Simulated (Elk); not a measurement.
## Electronic structure of magnetic KTiS2

Aim: the bands and densities of states of KTiS2 in the lowest state of several starts.

Program: Elk 11.2.3 (patched build). Level of theory: PBE; all-electron APW+lo, Dirac cores, scalar-relativistic bands. Results are calculated unless marked as measured.

## 1. Starting point

Symmetry: R3m, No. 160, trigonal system. Conventional cell: a = 3.650 Å, b = 3.650 Å, c = 22.115 Å, α = 90.00°, β = 90.00°, γ = 120.00°. Nearest to K lie 6 S at 3.10 to 3.15 Å. Ti has 6 S at 2.51 to 2.52 Å nearest. Nearest to S lie 3 Ti at 2.51 Å and 3 K at 3.10 Å. Nearest to S lie 3 Ti at 2.52 Å and 3 K at 3.15 Å. Farther neighbours and most contacts between anions are not listed.

The cell comes from a database of computed structures and need not be the stable phase.

## 2. The magnetic state

Bands and densities of states are read from a converged potential, so the magnetic state comes first.

This is the lowest of the starts that converged (ferro +).

The last three numbers of an atom's line are a seed field in its sphere. It points against the wanted moment and shrinks by the factor reducebf each loop.

elk.in reads:

```
tasks
  0

xctype
  20

rgkmax
  7.0

nempty
  12

swidth
  0.005

reducebf
  0.6

epsengy
  1e-05

maxscl
  100

lmaxi
  2

nrmtscf
  0.5

spinpol
  .true.

sppath
  './'

avec
  3.44881106782 1.99117199832 13.93064281268
  -3.44881106782 1.99117199832 13.93064281268
  0.00000000000 -3.98234399683 13.93064281268

atoms
  3
  'K.in'
  1
  0.8183310000 0.8183310000 0.8183310000   0.000000 0.000000 0.000000
  'Ti.in'
  1
  0.9868010000 0.9868010000 0.9868010000   0.000000 0.000000 -0.150000
  'S.in'
  2
  0.3821880000 0.3821880000 0.3821880000   0.000000 0.000000 0.000000
  0.5906790000 0.5906790000 0.5906790000   0.000000 0.000000 0.000000

ngridk
  6 6 6
```

Run with:

```
> OMP_NUM_THREADS=2 elk
```

Numbers of over 12 decimals in the logs are rounded to 6 here.

The program printed:

```text
┌─────────────────────────┐
│ Elk code version 11.2.3 │
└─────────────────────────┘

All units are atomic (Hartree, Bohr, etc.)

┌─────────────────────────────────────────────────┐
│ Ground-state run starting from atomic densities │
└─────────────────────────────────────────────────┘

Lattice vectors :
   3.448811068       1.991171998       13.93064281
  -3.448811068       1.991171998       13.93064281
   0.000000000      -3.982343997       13.93064281

Species : 1 (K)
 parameters loaded from : K.in
 name : potassium
 nuclear charge    :   -19.00000000
 electronic charge :    19.00000000
 atomic mass :    71271.84090
 muffin-tin radius :    2.400000000
 number of radial points in muffin-tin :    249
 inner part over the whole radius :   0.9584816002E-02
 number on inner part of muffin-tin    :    171
 approximate nuclear radius :   0.6514746337E-04
 number of mesh points to nuclear radius :     73
 atomic positions (lattice), magnetic fields (Cartesian) :
  1 :   0.00000000  0.00000000  0.00000000    0.00000000  0.00000000  0.00000000

Species : 2 (Ti)
 parameters loaded from : Ti.in
 name : titanium
 nuclear charge    :   -22.00000000
 electronic charge :    22.00000000
 atomic mass :    87256.20317
 muffin-tin radius :    2.400000000
 number of radial points in muffin-tin :    249
 inner part over the whole radius :   0.9944359146E-02
 number on inner part of muffin-tin    :    172
 approximate nuclear radius :   0.6805665174E-04
 number of mesh points to nuclear radius :     74
 atomic positions (lattice), magnetic fields (Cartesian) :
  1 :   0.16847000  0.16847000  0.16847000    0.00000000  0.00000000 -0.15000000

Species : 3 (S)
 parameters loaded from : S.in
 name : sulphur
 nuclear charge    :   -16.00000000
 electronic charge :    16.00000000
 atomic mass :    58450.91931
 muffin-tin radius :    2.200000000
 number of radial points in muffin-tin :    197
 inner part over the whole radius :   0.9856516147E-02
 number on inner part of muffin-tin    :    135
 approximate nuclear radius :   0.6195814986E-04
 number of mesh points to nuclear radius :     56
 atomic positions (lattice), magnetic fields (Cartesian) :
  1 :   0.56385700  0.56385700  0.56385700    0.00000000  0.00000000  0.00000000
  2 :   0.77234800  0.77234800  0.77234800    0.00000000  0.00000000  0.00000000

Total number of atoms per unit cell :    4
Total muffin-tin volume :    205.0161478
 ratio of muffin-tin to unit cell volume :   0.3571802870

Spin treatment :
 spin-polarised
 global magnetic field (Cartesian) :    0.000000000       0.000000000       0.000000000
 collinear magnetisation in z-direction

Number of Bravais lattice symmetries :   12
Number of crystal symmetries         :    6
Crystal has no inversion symmetry
Complex Hermitian eigensolver will be used

k-point grid :      6     6     6
k-point offset :    0.000000000       0.000000000       0.000000000
k-point set is reduced with full crystal symmetry group
Total number of k-points :       56

Muffin-tin radius times maximum |G+k| :    7.000000000
 using average radius
Maximum |G+k| for APW functions       :    3.043478261
Maximum (1/2)|G+k|²                   :    4.631379962
Maximum |G| for potential and density :    12.00000000
Constant for pseudocharge density :    7
 order of it for each species :   14  14  14
 order of it for pair densities of each species (exact exchange by exxq0 0: 14) :   11  11   8
Radial integration step length :    1

G-vector grid sizes :     56    56    56
Number of G-vectors :    16757

Maximum angular momentum used for
 APW functions            :    8
 outer part of muffin-tin :    6
 inner part of muffin-tin :    2

Number of empty states         :     48
Total number of valence states :    130
Total number of core states    :     40

Third-order local-orbitals added for an l without core states : T
Total number of local-orbitals :     36

Exchange-correlation functional :     20     0     0
 Perdew-Burke-Ernzerhof, Phys. Rev. Lett. 77, 3865 (1996)
 gradient requirement :    1
 generalised gradient approximation (GGA)

Smearing type :    3
 Fermi-Dirac
Smearing width :   0.5000000000E-02
Effective electronic temperature (K) :    1578.875124

Mixing type :    3
 Broyden mixing, J. Phys. A: Math. Gen. 17, L317 (1984)

Kohn-Sham potential initialised from atomic data

┌──────────────────────────────┐
│ Self-consistent loop started │
└──────────────────────────────┘

┌─────────────────┐
│ Loop number : 1 │
└─────────────────┘

Energies :
 Fermi                       :     0.109148
 sum of occupied eigenvalues :     -1300.7967739569
 electron kinetic            :      2269.0852712871
 core electron kinetic       :      2140.3761299030
 Coulomb                     :     -4397.4325383817
 Coulomb potential           :     -3400.4586900313
 nuclear-nuclear             :     -345.96749150070
 electron-nuclear            :     -4711.3410610060
 Hartree                     :      659.87601412497
 Madelung                    :     -2697.2031933661
 xc potential                :     -169.39447797498
 xc effective B-field        :    -0.15606759706506E-01
 external B-field            :      0.000000
 exchange                    :     -123.98066389516
 correlation                 :     -2.975639
 electron entropic           :    -0.38478521361046E-02
 total energy                :     -2255.3074176210
 (external B-field energy excluded from total)

Density of states at Fermi energy :    45.61326561
 (states/Hartree/unit cell)

Estimated indirect band gap :   0.2564290820E-02
 from k-point 42 to k-point 1
Estimated direct band gap   :   0.5548916400E-02
 at k-point 42

Charges :
 core                        :    40.00000000
 valence                     :    33.00000000
 interstitial                :    5.896191168
 muffin-tins (core leakage)
  species : 1 (K)
   atom 1                    :    17.56542864     ( -0.4616359565E-04)
  species : 2 (Ti)
   atom 1                    :    19.91953736     ( -0.4719391049E-04)
  species : 3 (S)
   atom 1                    :    14.81677016     ( -0.4313990154E-04)
   atom 2                    :    14.80207266     ( -0.4321783620E-04)
 total in muffin-tins        :    67.10380883
 total calculated charge     :    72.99934271
 total charge                :    73.00000000
 error                       :   0.6572907765E-03

Moments :
 interstitial                :   0.1882013978
 muffin-tins
  species : 1 (K)
   atom 1                    :   0.2140900556E-02
  species : 2 (Ti)
   atom 1                    :   0.7949250828
  species : 3 (S)
   atom 1                    :  -0.2049193897E-01
   atom 2                    :  -0.2381293795E-01
 total in muffin-tins        :   0.7527611065
 total moment                :   0.9409625043

[... earlier loops left out ...]

┌──────────────────┐
│ Loop number : 22 │
└──────────────────┘

Energies :
 Fermi                       :     0.213047
 sum of occupied eigenvalues :     -1293.2900189981
 electron kinetic            :      2270.1849943133
 core electron kinetic       :      2139.7434398367
 Coulomb                     :     -4397.7088700779
 Coulomb potential           :     -3399.1277445438
 nuclear-nuclear             :     -345.96749150070
 electron-nuclear            :     -4713.1786862157
 Hartree                     :      661.43730763844
 Madelung                    :     -2698.1449978060
 xc potential                :     -164.33957734115
 xc effective B-field        :    -0.76912969454046E-02
 external B-field            :      0.000000
 exchange                    :     -124.02265620210
 correlation                 :     -2.980498
 electron entropic           :    -0.51260661401009E-02
 total energy                :     -2254.5321557769
 (external B-field energy excluded from total)

Density of states at Fermi energy :    62.01774516
 (states/Hartree/unit cell)

Estimated indirect band gap :   0.5762131689E-03
 from k-point 49 to k-point 42
Estimated direct band gap   :   0.1041577648E-01
 at k-point 51

Charges :
 core                        :    40.00000000
 valence                     :    33.00000000
 interstitial                :    5.952617289
 muffin-tins (core leakage)
  species : 1 (K)
   atom 1                    :    17.63081373     ( -0.4616317651E-04)
  species : 2 (Ti)
   atom 1                    :    20.23855224     ( -0.4719392981E-04)
  species : 3 (S)
   atom 1                    :    14.59453530     ( -0.4231068522E-04)
   atom 2                    :    14.58348144     ( -0.4242681995E-04)
 total in muffin-tins        :    67.04738271
 total calculated charge     :    72.99937161
 total charge                :    73.00000000
 error                       :   0.6283858041E-03

Moments :
 interstitial                :   0.1366381401
 muffin-tins
  species : 1 (K)
   atom 1                    :   0.2347371794E-02
  species : 2 (Ti)
   atom 1                    :   0.5430288106
  species : 3 (S)
   atom 1                    :  -0.1079874196E-01
   atom 2                    :  -0.1310542459E-01
 total in muffin-tins        :   0.5214720159
 total moment                :   0.6581101560

┌──────────────────────────────┐
│ Self-consistent loop stopped │
└──────────────────────────────┘

Wrote STATE.OUT
```

Wall time 2.9 min (2 threads of Arm Neoverse V2, shared host); peak memory 0.17 GiB; 5.7 min of CPU time.

Spin moment in the muffin-tin sphere by atom:

| atom | spin moment in the muffin-tin sphere (μB) |
| --- | --- |
| K1 | 0.002 |
| Ti2 | 0.543 |
| S3 | -0.011 |
| S4 | -0.013 |

Read from the output:

- density of states at the Fermi level: 2.279 states/eV/cell
- moment between the spheres: 0.1366 μB
- magnetization: 0.6581 μB
- final state: ferromagnetic

## 3. Levels along a path and on the mesh

The potential is kept. Point names follow a standard table for this cell's lattice and can differ from other conventions. The density of states is interpolated from the levels on the mesh (so its value at the Fermi level can differ from the smeared one of the ground-state run), and the bands are solved anew along a path of special points.

elk.in: that of step 2 with these lines changed.

```diff
@@ -1,3 +1,7 @@
 tasks
-  0
+  10
+  20
+  15
+  33
+  73
 
@@ -48,3 +52,3 @@
   1
-  0.9868010000 0.9868010000 0.9868010000   0.000000 0.000000 -0.150000
+  0.9868010000 0.9868010000 0.9868010000   0.000000 0.000000 -0.000150
   'S.in'
@@ -56 +60,22 @@
   6 6 6
+
+wplot
+  300 60 1
+  -0.35000 0.25000
+
+plot1d
+  7 84
+  0.00000000 0.00000000 0.00000000
+  -0.50000000 -0.50000000 -0.50000000
+  -0.50000000 -0.18028688 -0.81971312
+  -0.18028688 0.18028688 -0.50000000
+  0.00000000 0.00000000 -0.50000000
+  0.00000000 0.00000000 0.00000000
+  0.00000000 0.34014344 -0.34014344
+
+plot3d
+  0 0 0
+  1 0 0
+  0 1 0
+  0 0 1
+  39 39 39
```

Run with:

```
> OMP_NUM_THREADS=2 elk
```

The program printed:

```text
┌─────────────────────────────────┐
│ Elk code version 11.2.3 started │
└─────────────────────────────────┘

Info(readinput): the functional depends on the density's gradient
 twice the muffin-tin radial points are taken where nrmtscf is not given

┌───────────────────┐
│ Current task : 10 │
└───────────────────┘

Info(findsymcrys): atomic basis shift (lattice) :
  0.1816690000      0.1816690000      0.1816690000
See GEOMETRY.OUT for new atomic positions

Info(writedos):
 Total density of states written to TDOS.OUT

 Partial density of states written to PDOS_Sss_Aaaaa.OUT
 for all species and atoms

 Spin-quantisation axis :    0.000000000       0.000000000       1.000000000

 Eigenvalues of a random matrix symmetrised with the site
 symmetries in the Yₗₘ basis written to ELMIREP.OUT for all
 species and atoms. Degenerate eigenvalues correspond to
 irreducible representations of each site symmetry group

 Interstitial density of states written to IDOS.OUT

 Fermi energy is at zero in plots

 DOS units are states/Hartree/unit cell

┌───────────────────┐
│ Current task : 20 │
└───────────────────┘

Info(bandstr):
 Band structure plot written to BAND.OUT

 Fermi energy is at zero in plot

 Vertex location lines written to BANDLINES.OUT

┌───────────────────┐
│ Current task : 15 │
└───────────────────┘

Info(writelsj):
 muffin-tin L, S and J expectation values written to LSJ.OUT

┌───────────────────┐
│ Current task : 33 │
└───────────────────┘

Info(rhoplot): 3D density plot written to RHO3D.OUT

┌───────────────────┐
│ Current task : 73 │
└───────────────────┘

Info(vecplot):
 3D magnetisation density written to MAG3D.OUT

┌──────────────────┐
│ Elk code stopped │
└──────────────────┘
```

The job ended after 46 s (2 threads; peak memory 0.15 GiB).

The electronic bands at the labelled points (eV, zero at the Fermi level; # counts the bands kept):

| point | up #6 | up #7 | up #8 | up #9 | down #6 | down #7 | down #8 | down #9 |
| --- | --- | --- | --- | --- | --- | --- | --- | --- |
| Γ | -1.49 | -0.23 | -0.23 | -0.02 | -1.50 | 0.37 | 0.37 | 0.46 |
| halfway | -1.49 | -0.23 | -0.23 | 0.21 | -1.50 | 0.36 | 0.36 | 0.75 |
| T | -1.48 | -0.23 | -0.23 | 0.38 | -1.49 | 0.36 | 0.36 | 0.97 |
| 0.53 of the way | -2.47 | 0.00 | 0.24 | 0.81 | -2.44 | 0.58 | 0.69 | 1.39 |
| H2 | -3.39 | 0.16 | 0.57 | 0.64 | -3.33 | 0.77 | 1.11 | 1.19 |
| halfway | -3.40 | 0.16 | 0.58 | 0.63 | -3.34 | 0.77 | 1.12 | 1.18 |
| H0 | -3.39 | 0.16 | 0.57 | 0.64 | -3.33 | 0.77 | 1.11 | 1.19 |
| 0.55 of the way | -3.18 | -0.13 | 0.58 | 0.69 | -3.14 | 0.39 | 1.13 | 1.28 |
| L | -2.78 | -0.57 | 0.56 | 0.78 | -2.76 | -0.06 | 1.14 | 1.39 |
| halfway | -2.27 | -0.33 | 0.46 | 0.60 | -2.25 | 0.21 | 1.01 | 1.12 |
| Γ | -1.49 | -0.23 | -0.23 | -0.02 | -1.50 | 0.37 | 0.37 | 0.46 |
| 0.52 of the way | -2.40 | -0.06 | 0.40 | 0.74 | -2.37 | 0.51 | 0.87 | 1.32 |
| S0 | -3.40 | 0.16 | 0.58 | 0.63 | -3.34 | 0.77 | 1.12 | 1.18 |

The density of states has structure finer than the step of the table below, so its rows give means over 0.5 eV, whole bins alone (the curve runs from -9.52 to 6.75 eV). Peaks (eV: height): up -4.73: 3.68, -3.54: 4.04, 0.71: 5.16, 2.29: 3.81; down -4.68: 3.71, -3.48: 4.05, 1.03: 4.23, 1.31: 4.77; K1 p up 3.59: 0.0503, 4.90: 0.0638, 5.50: 0.0342, 6.20: 0.0536; K1 p down 3.65: 0.0518, 5.01: 0.0655, 5.55: 0.035, 6.31: 0.0491; Ti2 d up -0.22: 2.42, 0.71: 4.13, 1.85: 2.10, 2.29: 2.42.

The density of states by energy, zero at the Fermi level; means over each step; 7 of 8 lines; values in states/eV/cell:

| energy (eV) | up | down | K1 p up | K1 p down | Ti2 d up | Ti2 d down | S3 p up |
| --- | --- | --- | --- | --- | --- | --- | --- |
| -6.5 | 0 | 0 | 0 | 0 | 0 | 0 | 0 |
| -6.0 | 5.3e-4 | 1.1e-5 | 1.9e-6 | 0 | 3.0e-5 | 0 | 1.1e-4 |
| -5.5 | 0.683 | 0.311 | 0.00372 | 0.00169 | 0.0396 | 0.0155 | 0.154 |
| -5.0 | 2.03 | 1.94 | 0.0143 | 0.0131 | 0.119 | 0.0998 | 0.456 |
| -4.5 | 1.17 | 1.54 | 0.00909 | 0.0118 | 0.106 | 0.103 | 0.271 |
| -4.0 | 1.68 | 1.39 | 0.0143 | 0.0119 | 0.224 | 0.157 | 0.407 |
| -3.5 | 2.46 | 2.56 | 0.0121 | 0.0143 | 0.433 | 0.411 | 0.622 |
| -3.0 | 2.26 | 2.33 | 0.0145 | 0.0149 | 0.182 | 0.178 | 0.558 |
| -2.5 | 1.22 | 1.36 | 0.00685 | 0.00787 | 0.0682 | 0.0635 | 0.326 |
| -2.0 | 0.478 | 0.539 | 0.00170 | 0.00197 | 0.0283 | 0.0224 | 0.139 |
| -1.5 | 0.0186 | 0.0242 | 2.6e-5 | 2.7e-5 | 5.9e-4 | 6.2e-4 | 0.00594 |
| -1.0 | 9.5e-6 | 0 | 0 | 0 | 6.0e-6 | 0 | 0 |
| -0.5 | 0.704 | 1.3e-5 | 0.00121 | 0 | 0.467 | 6.6e-6 | 0.0191 |
| 0.0 | 1.55 | 0.508 | 0.00210 | 0.00106 | 1.08 | 0.321 | 0.0454 |
| 0.5 | 3.25 | 1.68 | 0.00441 | 0.00277 | 2.51 | 1.14 | 0.103 |
| 1.0 | 0.502 | 2.62 | 5.4e-4 | 0.00428 | 0.404 | 1.99 | 0.0133 |
| 1.5 | 0.358 | 1.20 | 0.00207 | 0.00147 | 0.202 | 0.955 | 0.0175 |
| 2.0 | 2.54 | 1.72 | 0.0141 | 0.0118 | 1.53 | 1.01 | 0.159 |
| 2.5 | 1.14 | 2.28 | 0.00557 | 0.0104 | 0.712 | 1.44 | 0.0722 |
| 3.0 | 0.431 | 0.327 | 0.00689 | 0.00421 | 0.0507 | 0.0576 | 0.0244 |
| 3.5 | 1.37 | 1.37 | 0.0385 | 0.0351 | 0.149 | 0.201 | 0.0504 |
| 4.0 | 0.161 | 0.298 | 0.00740 | 0.0123 | 0.0132 | 0.0336 | 0.00405 |
| 4.5 | 0.337 | 0.127 | 0.00836 | 0.00294 | 0.00920 | 0.00358 | 0.00466 |
| 5.0 | 1.85 | 1.89 | 0.0406 | 0.0441 | 0.0625 | 0.0739 | 0.0383 |
| 5.5 | 1.42 | 1.32 | 0.0236 | 0.0234 | 0.0520 | 0.0550 | 0.0432 |
| 6.0 | 1.39 | 1.02 | 0.0210 | 0.0143 | 0.0654 | 0.0456 | 0.0557 |

## 4. Results

```json
{"state": "ferromagnetic", "largest moment": "0.543 μB"}
```

Right at the Fermi level (the table gives means over its steps) the density of states is 0.94 states/eV a cell for spin up and 0.18 for spin down. Within the window shown, the centres of the Ti2 d states of the two spins lie 0.49 eV apart, a rough measure of the splitting of the spins. The state is the lowest of the starts that converged; no opposed start was among them. These are Kohn–Sham levels without spin–orbit coupling. With a GGA and lmaxo under 10 this build's totals carry angular errors that reach some ten meV an atom in oxides, so smaller differences are in doubt.

[Logs and program files are shortened in this print: banners, set-up blocks, solver, clock and traceback lines can be left out without a mark of their own.]

[Logs are printed without paths, hosts, clocks, repeated set-up lines and the standing remarks that a program may print on its own settings, such as how far it seeks lower states.]

[Hosts, paths, dates, database ids (printed as entryN), source tags and the programs' standing remarks are cut or masked in the printed files.]

[Where a cell is said to come from a database of computed structures, the database is the Materials Project.]
